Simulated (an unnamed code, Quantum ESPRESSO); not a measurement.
Below: the vibrational modes at Γ of PrHg, space group Pm-3m.

Method: DFT PBEsol, scalar-relativistic, plane waves, norm-conserving pseudopotentials, 4f in core (unnamed code). Run with cutoff 789.13 eV, 8×8×8 k-mesh, cold occupations, smearing width 0.27211 eV. The files freeze the 4f shell of Pr into the core, so its moment is left out. The program's warnings: cutoff below recommended and pseudo functional mismatch.

No LO-TO term; unit eigenvectors of the mass-weighted matrix. Modes at Γ, with each element's share of the kinetic energy:

```tsv
mode	frequency (cm⁻¹)	symmetry	Pr %	Hg %
1	0.0	T1u	41	59
2	0.0	T1u	41	59
3	0.0	T1u	41	59
4	83.3	T1u	59	41
5	83.3	T1u	59	41
6	83.3	T1u	59	41
```

Displacements in mode 6 (83.3 cm⁻¹), the largest set to 1:
```
Pr1  0.00  0.00  1.00
Hg2  0.00  0.00 -0.70
```

Question: What are the main numbers here, and why do they look so?

The highest mode in this list at Γ, 83.3 cm⁻¹, has its largest share on Pr (59 % of the kinetic energy). 2 atoms give 6 modes, of which three are translations at zero and 3 are optical. In the optical mode the centre of mass rests, so Pr takes the share M(Hg)/(M(Pr) + M(Hg)) = 59 % of the kinetic energy.

Run time: 12 s on 4 threads of Arm Neoverse V2, shared host (unnamed code, DFPT phonons, PBEsol, PrHg, 2 atoms, k-mesh 8×8×8, cutoff 789.1 eV).

[Host names and launcher messages were left out of these logs when they were recorded.]

[Logs are printed without paths, hosts, clocks, repeated set-up lines and the standing remarks that a program may print on its own settings, such as how far it seeks lower states.]

[Hosts, paths, dates, database ids (printed as entryN), source tags and the programs' standing remarks are cut or masked in the printed files.]

[This study's Quantum ESPRESSO runs used version 7.5.]
